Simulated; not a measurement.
Consider GdPb2Au2, space group I4/mmm.

```
Gd Pb Au
1.0
    -2.27820    2.27820    6.39892
     2.27820   -2.27820    6.39892
     2.27820    2.27820   -6.39892
Gd Pb Au
1 2 2
Direct
  0.00000 0.00000 0.00000
  0.61568 0.61568 0.00000
  0.38432 0.38432 0.00000
  0.75000 0.25000 0.50000
  0.25000 0.75000 0.50000
```

Computed with an electronic-structure code: PBE with U = 6 eV on Gd f; plane-wave spin-polarised DFT, collinear, default PAW files, self-consistent single point. Settings: cutoff 420 eV, 10×10×10 k-mesh, Fermi-Dirac occupations, smearing width 0.15 eV, search for lower states off, initial order ferro +, supercell matrix ([1, 0, 0], [0, 1, 0], [0, 0, 1]), start orbitals atoms, starting moments 7 0 0 0 0 μB. The run is spin-polarised. Functional: PBE with U = 6 eV on Gd f. This is not the lowest state: the start «antiferro q=(0,0,1/2) +−» had converged 0.83 meV an atom lower before its run was cut in a later stage, so the results are those of an excited state. The program's own search for lower states was off in the run that this rests on. The 4f shell is half filled, so it carries no orbital moment to first order.

Q: Give the site moment at this level of theory.

By Hund's rule a half-filled 4f shell holds seven parallel spins, so Gd carries about 7 μB. The site moments add up to 7.17 μB, near the cell's 7.26 μB; the rest lies between the atoms. Symmetry leaves 3 kinds of site among the 5 atoms, and equivalent atoms carry values of equal size. Of the site moment by atom, the largest in size is 7.23 μB, on Gd1.

Site moment by atom:

```
atom  site moment (μB)
 Gd1              7.23
 Pb2             -0.01
 Pb3             -0.01
 Au4             -0.01
 Au5             -0.01
```

Run time: 2.1 min on 2 threads of Arm Neoverse V1, shared host (SCF, PBE+U, spin-polarised, GdPb2Au2, 5 atoms, k-mesh 10×10×10, cutoff 420 eV).

[Logs and program files are shortened in this print: banners, set-up blocks, solver, clock and traceback lines can be left out without a mark of their own.]

[Logs are printed without paths, hosts, clocks, repeated set-up lines and the standing remarks that a program may print on its own settings, such as how far it seeks lower states.]

[Hosts, paths, dates, database ids (printed as entryN), source tags and the programs' standing remarks are cut or masked in the printed files.]

[Where a cell is said to come from a database of computed structures, the database is the Materials Project.]
